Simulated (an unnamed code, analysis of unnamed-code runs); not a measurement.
### A hop of H in MgH2 (P4_2/mnm), charge 0

The cell holds 71 atoms: 24 Mg and 47 H. Cell: a = 8.970 Å, b = 8.970 Å, c = 8.990 Å, α = 90.0°, β = 90.0°, γ = 90.0°. It derives from MgH2 (space group P4_2/mnm). Nearest the centre at fractional (0.500, 0.500, 0.500): H47 at 1.22 Å, Mg61 at 1.51 Å, Mg67 at 1.51 Å, H64 at 2.45 Å, H15 at 2.45 Å, H9 at 2.45 Å, H70 at 2.45 Å, Mg7 at 3.16 Å.

| Item | Value |
| --- | --- |
| method | plane-wave PAW DFT, r2SCAN; relaxation of all atoms of a defect supercell (and 3 further levels or steps) |
| program | unnamed code and analysis of the unnamed code runs 0.2.0 |
| settings of one run | cutoff 500 eV, 1×1×1 k-mesh, hop length ideal 2.47979 Å |
| cost | 7 runs, 26 min in all on 4 threads of Arm Neoverse V2, shared host (the runs of this entry) |
| notes | The run is spin-polarised, with a total moment of 1.00 μB a cell (absolute 1.09). One k-point samples the zone, so gaps and level spacings can miss the band edges. The program’s warnings: locked moment state unchecked. What this leaves open: periodic copies of the defect are only 9.0 Å apart; r2SCAN makes the gap too small and tends to spread out bound carriers. |
| barrier forward | 1.24 eV |
| barrier backward | 1.24 eV |
| end less start | 0.00 eV |
| hop length | 2.43 Å |
| band iterations, as the log counts them | 5 |
| barrier from single points, r2SCAN, denser k-mesh | 1.19 eV |

The top of the band lies 1.24 eV above the start and 1.24 eV above the end, which are alike in energy and neighbours. For hydrogen, zero-point energy and tunnelling change the rate much, so no rate follows from this barrier alone.

## A hop of H in MgH2 (P4_2/mnm), charge +1

The cell holds 71 atoms: 24 Mg and 47 H. Its edges and angles: a = 8.970 Å, b = 8.970 Å, c = 8.990 Å, α = 90.0°, β = 90.0°, γ = 90.0°. It derives from MgH2 (space group P4_2/mnm). Nearest the centre at fractional (0.500, 0.500, 0.500): H47 at 1.13 Å, Mg61 at 1.66 Å, Mg67 at 1.66 Å, H64 at 2.39 Å, H9 at 2.39 Å, H70 at 2.39 Å, H15 at 2.39 Å, Mg25 at 3.17 Å. The cell carries charge +1.

* method: plane-wave PAW DFT, r2SCAN; relaxation of all atoms of a defect supercell at fixed charge in a uniform background (and 3 further levels or steps)
* program: the unnamed code and analysis of the unnamed code runs 0.2.0
* settings of one run: cutoff 500 eV, 1×1×1 k-mesh, hop length ideal 2.47979 Å
* cost: 7 runs, 7.9 min in all on 4 threads of Arm Neoverse V2, shared host (the runs of this entry)
* notes: The cell carries charge +1 in a uniform background. One k-point samples the zone, so gaps and level spacings can miss the band edges. Limits: periodic copies of the defect are only 9.0 Å apart.
* barrier forward: 0.38 eV
* barrier backward: 0.38 eV
* end less start: 0.00 eV
* hop length: 2.27 Å
* band iterations, as the log counts them: 4
* barrier from single points, r2SCAN, denser k-mesh: 0.41 eV

The top of the band lies 0.38 eV above the start and 0.38 eV above the end, which are alike in energy and neighbours. For hydrogen, zero-point energy and tunnelling change the rate much, so no rate follows from this barrier alone.

[Hosts, paths, dates, database ids (printed as entryN), source tags and the programs' standing remarks are cut or masked in the printed files.]
